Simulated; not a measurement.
**hypothetical EuSn2Ru2: parallel and opposed starts**

Aim: find out whether hypothetical EuSn2Ru2 carries moments, and which collinear order costs least.

Program: an electronic-structure code. Level of theory: PBEsol with U = 6 eV on Eu f; plane-wave spin-polarised DFT, collinear, default PAW files, relaxation of atoms and cell. Results are calculated unless marked as measured.

## 1. The structure

The structure is tetragonal, space group I4/mmm (No. 139). The conventional cell has a = 4.394 Å, b = 4.394 Å, c = 10.364 Å, α = 90.00°, β = 90.00°, γ = 90.00°. Nearest to Eu lie 8 Ru at 3.40 Å and 10 Sn at 3.42 to 3.76 Å. Nearest to Sn lie 4 Ru at 2.49 Å and 1 Sn at 2.84 Å and 5 Eu at 3.42 to 3.76 Å. Nearest to Ru lie 4 Sn at 2.49 Å and 4 Ru at 3.11 Å and 4 Eu at 3.40 Å. invented: EuGe2Ru2 (I4/mmm) with Sn for Ge. Farther neighbours are not listed.

## 2. Coarse relaxation

Cell and atoms are relaxed together, until forces and stress fall under their thresholds.

The input, input.yaml:

```yaml
crystal:
  lattice:
    - [-2.197125, 2.197125, 5.182199]
    - [2.197125, -2.197125, 5.182199]
    - [2.197125, 2.197125, -5.182199]
  atoms:
    - { symbol: Eu, position: [0.0, 0.0, 0.0], spin: 7.0 }
    - { symbol: Sn, position: [0.63716466, 0.63716466, 0.0] }
    - { symbol: Sn, position: [0.36283534, 0.36283534, 0.0] }
    - { symbol: Ru, position: [0.25, 0.75, 0.5] }
    - { symbol: Ru, position: [0.75, 0.25, 0.5] }
magnetization:
  spin_polarized: true
kpoints:
  mp_grid: { grid: [8, 8, 8] }
hamiltonian:
  xc: pbesol
  hubbard: { sites: [{ species: Eu, l: f, u_eff: 6.0 }] }
scf:
  occupations: { method: fermi_dirac, width: 0.1 }
  lower_state_search: "off"
relax:
  adjacent_minimum: "off"
  f_tol: 0.05
  max_steps: 40
  cell: { stress_tol: 0.5 }
```

On the command line:

```sh
> dft run input.yaml --threads 2 --pin off --max-ram 5120MiB --backend cpu --events-out ev --progress --plain --runs-dir out
```

Numbers of over 12 decimals in the logs are rounded to 6 here.

What it wrote:

```text
Eu: projections on atomic orbitals take those of the free atom [Kr 4d10] 4f7 5s2 5p6 5d0 6s2, of charge +0.00 (hamiltonian.pseudopotentials.projection_atoms); the dataset's partial waves leave at most 1.0e-3 of an orbital's norm unspanned inside its sphere
Sn: projections on atomic orbitals take those of the free atom [Kr] 4d10 5s2 5p2, of charge +0.00 (hamiltonian.pseudopotentials.projection_atoms); the dataset's partial waves leave at most 5.0e-6 of an orbital's norm unspanned inside its sphere
Ru: projections on atomic orbitals take those of the free atom [Ar 3d10] 4s2 4p6 4d7 5s1, of charge +0.00 (hamiltonian.pseudopotentials.projection_atoms); the dataset's partial waves leave at most 8.1e-6 of an orbital's norm unspanned inside its sphere
Engine: dft, aarch64-unknown-linux-gnu
Pseudopotentials: kind: paw
Pseudopotential: Eu, paw, valence charge 17, recommended cutoff 420 eV (normal), Eu.paw
Pseudopotential: Sn, paw, valence charge 14, recommended cutoff 420 eV (normal), Sn.paw
Pseudopotential: Ru, paw, valence charge 16, recommended cutoff 420 eV (normal), Ru.paw
Functional definition: PBEsol
  exchange = pbesol_x
  correlation = pbesol_c
Crystal: 5 atoms, lattice volume = 100.065 Å³
Basis set: ecut = 420 eV, 1977 PW (Γ), exchange–correlation on 90×90×90 points (8 copies of the dense FFT grid, shifted against one another)
Bands: 51, of which v1, the nominal top of the filled ones, is band 39 counted from 1 (38 counted from 0)
Symmetry: 16 space group operations
Space group: I4/mmm (ITA 139), of the structure as read, at distance tolerance 4.6e-5 Å
Magnetic group: BNS 139.531 (UNI 1191), of the structure as read, at distance tolerance 4.6e-5 Å
k-points: 59 of 512
Non-local potential: Eu, projectors of the file, l = 0: 3, l = 1: 2, l = 2: 2, l = 3: 3
Non-local potential: Sn, projectors of the file, l = 0: 2, l = 1: 2, l = 2: 2, l = 3: 2
Non-local potential: Ru, projectors of the file, l = 0: 3, l = 1: 2, l = 2: 2, l = 3: 1
PAW form: soft (Blöchl's): semilocal exchange-correlation on the pseudo side does not see the compensation charge
PAW frozen core: Eu, regenerated for the run's functional, and the local potential with it (the file was generated under x = pbe(κ = 0.804, μ = 0.219515), c = pbe(β = 0.066725))
PAW frozen core: Sn, regenerated for the run's functional, and the local potential with it (the file was generated under x = pbe(κ = 0.804, μ = 0.219515), c = pbe(β = 0.066725))
PAW frozen core: Ru, regenerated for the run's functional, and the local potential with it (the file was generated under x = pbe(κ = 0.804, μ = 0.219515), c = pbe(β = 0.066725))
PAW one-centre angular grid: Eu, 590 points (default); XC on 64 Gauss nodes
PAW one-centre angular grid: Sn, 590 points (default); XC on 64 Gauss nodes
PAW one-centre angular grid: Ru, 590 points (default); XC on 64 Gauss nodes
Initial density: superposition of atomic densities (chi_scale 0.1, normalization cell)
Starting moments: Σ|m| = 7 μB on 1 of 5 sites
Initial wavefunctions: pseudopotential atomic-orbital guess
Functional: x = pbesol(κ = 0.804, μ = 0.123457), c = pbesol(β = 0.046)
SCF iter   1: F=—  HF=-32196.383467 eV  |F-HF|=—  |Δ(HF+E_count)|=         —  Δρ=2.05e-1 (↑2.05e-1 ↓1.57e-1)  dr2=6.32e0  dr2_m=2.92e1  M=7.277 μB ∫|m|=7.651 μB  β_m=1.00  ethr=3.10e-3  ⟨swp⟩=6.8  Hψ=22567  notcnv=0  defer=3
preconditioner: auto → Kerker (q_TF=auto, 2.612 Å⁻¹)  [metal: Δε(μ)=0.024 eV  Ē_g=14.493 eV  σ=0.100 eV  W_gap=0.06  n_scr=32 (ndim 8)  ℏωp=28.5 eV  f_vac=0.000  D(μ)=2.89/eV (n_scr^D=14)]
spin=Collinear: Kerker preconditioning applied to the charge; magnetization (m = ρ↑ − ρ↓) channel mixes plain (no charge-response kernel on spin).
[...]
SCF 1 converged in 15 iterations: F = -32197.353112 eV  dr2 = 9.18e-8
[...]
relax step   1: F+E_penalty+E_count = -32197.35311228 eV  Δ(F+E_penalty+E_count) = +0.000e0 eV  max|allowed force component| = 1.351e0 eV/Å  Δτ_max = 0.0000 Å  P = +14.086 GPa  Ω = 100.065 Å³  (15 SCF iters, dr2 threshold 1.00e-7 eV, accepted)
[...]
relax step   2: F+E_penalty+E_count = -32197.70461517 eV  Δ(F+E_penalty+E_count) = -3.515e-1 eV  max|allowed force component| = 3.630e-1 eV/Å  Δτ_max = 0.0169 Å  P = -4.241 GPa  Ω = 114.850 Å³  energy of the carried Pulay correction = -1.012e-2 eV  (9 SCF iters, dr2 threshold 5.00e-7 eV, accepted)
[...]
relax step   4: F+E_penalty+E_count = -32197.77916106 eV  Δ(F+E_penalty+E_count) = -5.357e-3 eV  max|allowed force component| = 2.866e-2 eV/Å  Δτ_max = 0.0090 Å  P = +0.147 GPa  Ω = 109.962 Å³  energy of the carried Pulay correction = -6.932e-3 eV  (7 SCF iters, dr2 threshold 5.00e-7 eV, accepted)
[...]
relax step   5: F+E_penalty+E_count = -32197.78558055 eV  Δ(F+E_penalty+E_count) = -6.419e-3 eV  max|allowed force component| = 2.665e-2 eV/Å  Δτ_max = 0.0000 Å  P = +0.137 GPa  Ω = 109.962 Å³  stress off target by 3.87e-1 GPa  SCF on the basis re-selected at this cell (its energy is not comparable with the rows above)  (7 SCF iters)
basis re-selected at this cell: Δ(F+E_penalty+E_count) = -6.419e-3 eV, ΔP = -0.010 GPa vs the last step (what re-selecting the basis moved, of the pressure what is left beyond the Pulay correction that the steps carried, after the strain that the cell walked since its last selection, with what the two solves' SCF thresholds leave and, on support functions, any second-order correction that the steps lacked; it is no m [...]
SCF converged after 7 iterations
Magnetization: 7.0767 μB (42.0383 up, 34.9617 down)
Absolute magnetization: 7.2750 μB (∫|ρ↑−ρ↓|, with the PAW one-centre terms)
Spin contamination: 0.1424 ħ² per cell (⟨S²⟩ above its minimum at these occupations)
Per-site moments (μB) at R_I (Å): [(6.962586, 1.444584), (-0.00201423, 1.062927), (-0.00201423, 1.062927), (-0.038422, 1.062927), (-0.038422, 1.062927)]
Free energy (F): -32197.785581 eV
Harris-Foulkes:  -32197.785581 eV  (|F-HF|=3.57e-10)
Internal energy: -32197.679625 eV  (E = F + TS)
E sigma→0 (E₀):  -32197.732603 eV
Entropy (-TS):   -0.105955 eV (-21.191 meV/atom)
Fermi energy:    13.969510 eV
--- Per-component energies (eV) ---
  E_band       = -390.474282
  E_kinetic    = 1763.697962
  E_local      = -7118.617159  (includes V_loc(G=0)·N_el)
  E_nonlocal   = 1118.868690
  E_hartree    = 3067.946476
  E_xc         = -1312.370629
  E_vxc        = -872.801014  (∫ρ·V_xc dr)
  E_hubbard    = 0.140893  (on-site DFT+U / exact-exchange correction)
  E_vhub       = -20.638728  (the Hubbard potential's part of the band-sum identity)
  E_paw        = -21228.847282  (= ΣΔE_a)
  E_vpaw       = -1396.874375  (= ΣTr[D̂ρ^β])
  E_aug_tail   = -0.000405  (compensation charges beyond the density's cutoff)
  E_ewald      = -8490.161273
  E_core_change = 1.663103  (= ΣΔE_core)
  E_smearing   = -0.105955  (= −TS)
  E_closure    = -0.000000  (closes the sum)
  Σ components = -32197.785581   (vs F -32197.785581, Δ=0.00e0)
--- Forces (eV/Å), atoms counted from 1 ---
  atom   1  Eu     0.00000000     0.00000000    -0.00000000
  atom   2  Sn    -0.00000000    -0.00000000    -0.02665131
  atom   3  Sn    -0.00000000    -0.00000000     0.02665131
  atom   4  Ru     0.00000000    -0.00000000     0.00000000
  atom   5  Ru     0.00000000     0.00000000     0.00000000
  max |Σ_I F_I| component: 2.43e-17 eV/Å
--- Stress (GPa, compression-positive) ---
        0.011462       0.000000       0.000000
        0.000000       0.011462       0.000000
        0.000000       0.000000       0.387062
  P = ⅓ Tr σ = 0.1367 GPa (1.367 kbar)
Occupation matrices written to <dir>
--- Relaxed structure (4 steps of the walk, 4 accepted, 1 SCFs on fresh bases) ---
  F+E_penalty+E_count = -32197.78558055 eV   max|allowed force component| = 2.665e-2 eV/Å   (the final SCF, on the basis selected at the relaxed cell)
  cell:  # Å, volume = 109.9620 Å³
    - [-2.251382, 2.251382, 5.423560]
    - [2.251382, -2.251382, 5.423560]
    - [2.251382, 2.251382, -5.423560]
  atoms:
    - { symbol: Eu, position: [0, 0, 0] }
    - { symbol: Sn, position: [0.634444, 0.634444, 0] }
    - { symbol: Sn, position: [0.365556, 0.365556, 0] }
    - { symbol: Ru, position: [0.250000, 0.750000, 0.500000] }
    - { symbol: Ru, position: [0.750000, 0.250000, 0.500000] }
```

Elapsed: 88 s, on 2 threads of Arm Neoverse V2, shared host; peak memory 1 GiB; 2.8 min of CPU time.

Step by step:

| step | energy less that of the first step (eV) | largest force component (eV/Å) | pressure (GPa) | volume (Å³) |
| --- | --- | --- | --- | --- |
| 1 | 0.0000 | 1.3506 | 14.09 | 100.07 |
| 2 | -0.3515 | 0.3630 | -4.24 | 114.85 |
| 3 | -0.4207 | 0.0170 | -0.81 | 111.06 |
| 4 | -0.4260 | 0.0287 | 0.15 | 109.96 |
| 5* | -0.4325 | 0.0267 | 0.14 | 109.96 |

Relaxation steps marked * repeat the geometry before them on a plane-wave basis chosen anew for their cell, so energy and pressure can jump there.

The run keeps the 16 symmetry operations that it works with, so distortions that break them were not tested.

| conventional cell, symmetrised | before | after | change |
| --- | --- | --- | --- |
| a (Å) | 4.394 | 4.503 | +2.5 % |
| b (Å) | 4.394 | 4.503 | +2.5 % |
| c (Å) | 10.364 | 10.847 | +4.7 % |
| volume (Å³/atom) | 20.01 | 21.99 | +9.9 % |

The atoms that moved most (Å, as changes of fractional coordinates times the final cell):

| atom | dx | dy | dz | length |
| --- | --- | --- | --- | --- |
| Sn2 | 0.000 | 0.000 | -0.030 | 0.030 |
| Sn3 | 0.000 | 0.000 | 0.030 | 0.030 |

The relaxation ends with a largest force component of 0.027 eV/Å and a pressure of 0.14 GPa.

## 3. Relaxation

This relaxation starts from the cell in which the run before ended, with a plane-wave basis chosen for that cell.

input.yaml, the sections that differ from step 2:

```yaml
crystal:
  lattice:
    - [-2.25138179, 2.25138179, 5.42356005]
    - [2.25138179, -2.25138179, 5.42356005]
    - [2.25138179, 2.25138179, -5.42356005]
  atoms:
    - { symbol: Eu, position: [0.0, 0.0, 0.0], spin: 7.0 }
    - { symbol: Sn, position: [0.63444372, 0.63444372, 0.0] }
    - { symbol: Sn, position: [0.36555628, 0.36555628, 0.0] }
    - { symbol: Ru, position: [0.25, 0.75, 0.5] }
    - { symbol: Ru, position: [0.75, 0.25, 0.5] }
kpoints:
  mp_grid: { grid: [12, 12, 12] }
relax:
  adjacent_minimum: "off"
  f_tol: 0.01
  max_steps: 60
  cell: {}
# magnetization, hamiltonian, scf: as in step 2
```

What it wrote:

```text
[...]
Crystal: 5 atoms, lattice volume = 109.962 Å³
Basis set: ecut = 420 eV, 2155 PW (Γ), exchange–correlation on 90×90×90 points (8 copies of the dense FFT grid, shifted against one another)
Bands: 51, of which v1, the nominal top of the filled ones, is band 39 counted from 1 (38 counted from 0)
Symmetry: 16 space group operations
[...]
k-points: 163 of 1728
[...]
Starting moments: Σ|m| = 7 μB on 1 of 5 sites
[...]
SCF iter   1: F=—  HF=-32196.875208 eV  |F-HF|=—  |Δ(HF+E_count)|=         —  Δρ=1.97e-1 (↑1.97e-1 ↓1.50e-1)  dr2=6.86e0  dr2_m=2.94e1  M=7.333 μB ∫|m|=7.637 μB  β_m=1.00  ethr=3.10e-3  ⟨swp⟩=6.6  Hψ=60978  notcnv=0  defer=2
[...]
SCF iter  11: F=—  HF=-32197.771963 eV  |F-HF|=—  |Δ(HF+E_count)|=   1.50e-2  Δρ=2.16e-4 (↑2.16e-4 ↓1.73e-4)  dr2=1.24e-4  dr2_m=6.58e-6  M=7.081 μB ∫|m|=7.278 μB  β_m=0.30  ethr=2.05e-7  ⟨swp⟩=2.0  Hψ=25055  notcnv=0  defer=1050
[...]
spin-set hold released at iteration 11 (settled: charge residual and site-moment steps within their bounds): the magnetisation degrees of freedom join the quasi-Newton model from the next iteration; the mixer history was flushed
SCF iter  12: F=—  HF=-32197.778771 eV  |F-HF|=—  |Δ(HF+E_count)|=   6.81e-3  Δρ=2.02e-4 (↑9.23e-5 ↓2.02e-4)  dr2=5.00e-5  dr2_m=1.25e-5  M=7.080 μB ∫|m|=7.277 μB  β_m=0.63  ethr=1.61e-7  ⟨swp⟩=2.1  Hψ=22928  notcnv=0  defer=1050
[...]
SCF iter  17: F=-32197.785765 eV  HF=-32197.785765 eV  |F-HF|=8.60e-9  |Δ(HF+E_count)|=   2.01e-8  Δρ=1.62e-6 (↑1.22e-6 ↓1.62e-6)  dr2=1.31e-8  dr2_m=2.09e-10  M=7.080 μB ∫|m|=7.275 μB  ethr=1.05e-10  ⟨swp⟩=4.0  Hψ=49336  notcnv=0
SCF 1 converged in 17 iterations: F = -32197.785765 eV  dr2 = 1.31e-8
[...]
relax step   1: F+E_penalty+E_count = -32197.78576518 eV  Δ(F+E_penalty+E_count) = +0.000e0 eV  max|allowed force component| = 2.509e-2 eV/Å  Δτ_max = 0.0000 Å  P = +0.135 GPa  Ω = 109.962 Å³  (17 SCF iters, dr2 threshold 1.00e-7 eV, accepted)
[...]
relax step   2: F+E_penalty+E_count = -32197.78656844 eV  Δ(F+E_penalty+E_count) = -8.033e-4 eV  max|allowed force component| = 2.376e-2 eV/Å  Δτ_max = 0.0027 Å  P = -0.066 GPa  Ω = 110.168 Å³  energy of the carried Pulay correction = -1.194e-4 eV  (6 SCF iters, dr2 threshold 4.10e-7 eV, accepted)
[...]
relax step   4: F+E_penalty+E_count = -32197.78706333 eV  Δ(F+E_penalty+E_count) = -2.313e-4 eV  max|allowed force component| = 5.022e-3 eV/Å  Δτ_max = 0.0070 Å  P = +0.019 GPa  Ω = 109.979 Å³  energy of the carried Pulay correction = -9.608e-6 eV  (7 SCF iters, dr2 threshold 1.37e-7 eV, accepted)
[...]
relax step   5: F+E_penalty+E_count = -32197.78704585 eV  Δ(F+E_penalty+E_count) = +1.748e-5 eV  max|allowed force component| = 5.147e-3 eV/Å  Δτ_max = 0.0000 Å  P = +0.019 GPa  Ω = 109.979 Å³  stress off target by 2.79e-2 GPa  SCF on the basis re-selected at this cell (its energy is not comparable with the rows above)  (6 SCF iters)
basis re-selected at this cell: Δ(F+E_penalty+E_count) = +1.748e-5 eV, ΔP = +0.000 GPa vs the last step (what re-selecting the basis moved, of the pressure what is left beyond the Pulay correction that the steps carried, after the strain that the cell walked since its last selection, with what the two solves' SCF thresholds leave and, on support functions, any second-order correction that the steps lacked; it is no m [...]
SCF converged after 6 iterations
Magnetization: 7.0842 μB (42.0421 up, 34.9579 down)
Absolute magnetization: 7.2702 μB (∫|ρ↑−ρ↓|, with the PAW one-centre terms)
[...]
Per-site moments (μB) at R_I (Å): [(6.961190, 1.440339), (-0.00202075, 1.063692), (-0.00202075, 1.063692), (-0.035314, 1.063692), (-0.035314, 1.063692)]
Free energy (F): -32197.787046 eV
[...]
Internal energy: -32197.675171 eV  (E = F + TS)
E sigma→0 (E₀):  -32197.731108 eV
Entropy (-TS):   -0.111875 eV (-22.375 meV/atom)
Fermi energy:    13.970794 eV
[...]
--- Forces (eV/Å), atoms counted from 1 ---
  atom   1  Eu    -0.00000000    -0.00000000     0.00000000
  atom   2  Sn    -0.00000000     0.00000000    -0.00514726
  atom   3  Sn     0.00000000     0.00000000     0.00514726
  atom   4  Ru    -0.00000000    -0.00000000    -0.00000000
  atom   5  Ru     0.00000000     0.00000000     0.00000000
  max |Σ_I F_I| component: 1.39e-17 eV/Å
--- Stress (GPa, compression-positive) ---
        0.027875       0.000000       0.000000
        0.000000       0.027875       0.000000
        0.000000      -0.000000       0.002116
  P = ⅓ Tr σ = 0.0193 GPa (0.193 kbar)
Occupation matrices written to <dir>
--- Relaxed structure (4 steps of the walk, 4 accepted, 1 SCFs on fresh bases) ---
[...]
cell:  # Å, volume = 109.9785 Å³
    - [-2.242640, 2.242640, 5.466748]
    - [2.242640, -2.242640, 5.466748]
    - [2.242640, 2.242640, -5.466748]
  atoms:
    - { symbol: Eu, position: [0, 0, 0] }
    - { symbol: Sn, position: [0.633588, 0.633588, 0] }
    - { symbol: Sn, position: [0.366412, 0.366412, 0] }
    - { symbol: Ru, position: [0.25, 0.75, 0.500000] }
    - { symbol: Ru, position: [0.75, 0.25, 0.500000] }
```

It took 4.2 min on 2 threads; peak memory 1.9 GiB; 8 min of CPU time.

Step by step:

| step | energy less that of the first step (eV) | largest force component (eV/Å) | pressure (GPa) | volume (Å³) |
| --- | --- | --- | --- | --- |
| 1 | 0.0000 | 0.0251 | 0.14 | 109.96 |
| 2 | -0.0008 | 0.0238 | -0.07 | 110.17 |
| 3 | -0.0011 | 0.0468 | 0.12 | 109.72 |
| 4 | -0.0013 | 0.0050 | 0.02 | 109.98 |
| 5* | -0.0013 | 0.0051 | 0.02 | 109.98 |

Relaxation steps marked * repeat the geometry before them on a plane-wave basis chosen anew for their cell, so energy and pressure can jump there.

The run keeps the 16 symmetry operations that it works with, so distortions that break them were not tested.

| conventional cell, symmetrised | before | after | change |
| --- | --- | --- | --- |
| a (Å) | 4.503 | 4.485 | -0.4 % |
| b (Å) | 4.503 | 4.485 | -0.4 % |
| c (Å) | 10.847 | 10.933 | +0.8 % |
| volume (Å³/atom) | 21.99 | 22.00 | +0.0 % |

The relaxation ends with a largest force component of 0.0051 eV/Å and a pressure of 0.02 GPa.

## 4. Order 1, typed as ferro +

A self-consistent run from these starting moments shows which magnetic state they lead to.

All moments start parallel, the simplest order.

input.yaml, the sections that differ from step 3:

```yaml
crystal:
  lattice:
    - [-2.24263957, 2.24263957, 5.46674765]
    - [2.24263957, -2.24263957, 5.46674765]
    - [2.24263957, 2.24263957, -5.46674765]
  atoms:
    - { symbol: Eu, position: [0.0, 0.0, 0.0], spin: 7.0 }
    - { symbol: Sn, position: [0.63358831, 0.63358831, 0.0] }
    - { symbol: Sn, position: [0.36641169, 0.36641169, 0.0] }
    - { symbol: Ru, position: [0.25, 0.75, 0.5] }
    - { symbol: Ru, position: [0.75, 0.25, 0.5] }
scf:
  occupations: { method: fermi_dirac, width: 0.1 }
checkpoint:
  write: ground.run
  compress: false
  write_wavefunctions: false
  write_every: 100000
# magnetization, kpoints, hamiltonian: as in step 3
# relax: removed
```

What it wrote:

```text
[...]
Crystal: 5 atoms, lattice volume = 109.979 Å³
Basis set: ecut = 420 eV, 2155 PW (Γ)
Bands: 52, of which v1, the nominal top of the filled ones, is band 39 counted from 1 (38 counted from 0)
Symmetry: 16 space group operations
[...]
k-points: 163 of 1728
[...]
SCF iter   1: F=—  HF=-32197.929389 eV  |F-HF|=—  |Δ(HF+E_count)|=         —  Δρ=5.76e-2 (↑5.76e-2 ↓4.72e-2)  dr2=1.33e1  dr2_m=5.05e-1  M=6.942 μB ∫|m|=7.176 μB  β_m=0.30  ethr=3.10e-3  ⟨swp⟩=6.6  Hψ=64317  notcnv=0  defer=19
[...]
SCF iter   1: F=—  HF=-32197.787051 eV  |F-HF|=—  |Δ(HF+E_count)|=         —  Δρ=1.50e-4 (↑1.50e-4 ↓5.44e-5)  dr2=2.50e-5  dr2_m=4.82e-6  M=7.084 μB ∫|m|=7.270 μB  ethr=1.07e-7  ⟨swp⟩=1.7  Hψ=126366  notcnv=0
iteration 1: the SCF starts in the orbital order of the open f shells that the search before it chose, by its bands or by converging an SCF in each of two, with that order's moments; no other order was found more than 0.2 meV higher (one found slightly lower counts as degenerate)
[...]
SCF iter   2: F=—  HF=-32197.787080 eV  |F-HF|=—  |Δ(HF+E_count)|=         —  Δρ=2.11e-4 (↑2.11e-4 ↓1.16e-4)  dr2=1.49e-4  dr2_m=5.76e-6  M=7.084 μB ∫|m|=7.269 μB  β_m=0.30  ethr=3.25e-8  ⟨swp⟩=2.3  Hψ=29331  notcnv=0
[...]
SCF iter   6: F=-32197.787052 eV  HF=-32197.787052 eV  |F-HF|=3.47e-8  |Δ(HF+E_count)|=   7.68e-8  Δρ=7.96e-6 (↑7.96e-6 ↓1.73e-6)  dr2=5.86e-8  dr2_m=1.62e-8  M=7.084 μB ∫|m|=7.270 μB  ethr=1.30e-10  ⟨swp⟩=2.0  Hψ=48969  notcnv=0
SCF 1 converged in 6 iterations: F = -32197.787052 eV  dr2 = 5.86e-8
[...]
SCF converged after 15 iterations (9 of them in the search for the orbital order of the open f shells)
Magnetization: 7.0842 μB (42.0421 up, 34.9579 down)
Absolute magnetization: 7.2702 μB (∫|ρ↑−ρ↓|, with the PAW one-centre terms)
[...]
Per-site moments (μB) at R_I (Å): [(6.961206, 1.440339), (-0.00202054, 1.063692), (-0.00202054, 1.063692), (-0.035318, 1.063692), (-0.035318, 1.063692)]
Free energy (F): -32197.787052 eV
[...]
Internal energy: -32197.675175 eV  (E = F + TS)
E sigma→0 (E₀):  -32197.731114 eV
Entropy (-TS):   -0.111876 eV (-22.375 meV/atom)
Fermi energy:    13.970804 eV
[...]
Occupation matrices written to <dir>
```

It took 2.1 min on 2 threads; peak memory 1.6 GiB.

In the SCF lines HF is the Harris–Foulkes energy and dr2 the Hartree energy of the density residual, in eV; the loop may stop once dr2 is under the threshold and the program's other checks hold. Hψ counts applications of the Hamiltonian.

Site moment by atom:

| atom | site moment (μB) |
| --- | --- |
| Eu1 | 6.96 |
| Sn2 | 0.00 |
| Sn3 | 0.00 |
| Ru4 | -0.04 |
| Ru5 | -0.04 |

The run ends ferromagnetic, with moments up to 6.96 μB.

(Continued in part 2 of 2.)

[Logs and program files are shortened in this print: banners, set-up blocks, solver, clock and traceback lines can be left out without a mark of their own.]

[Logs are printed without paths, hosts, clocks, repeated set-up lines and the standing remarks that a program may print on its own settings, such as how far it seeks lower states.]

[Hosts, paths, dates, database ids (printed as entryN), source tags and the programs' standing remarks are cut or masked in the printed files.]

[Where a cell is said to come from a database of computed structures, the database is the Materials Project.]
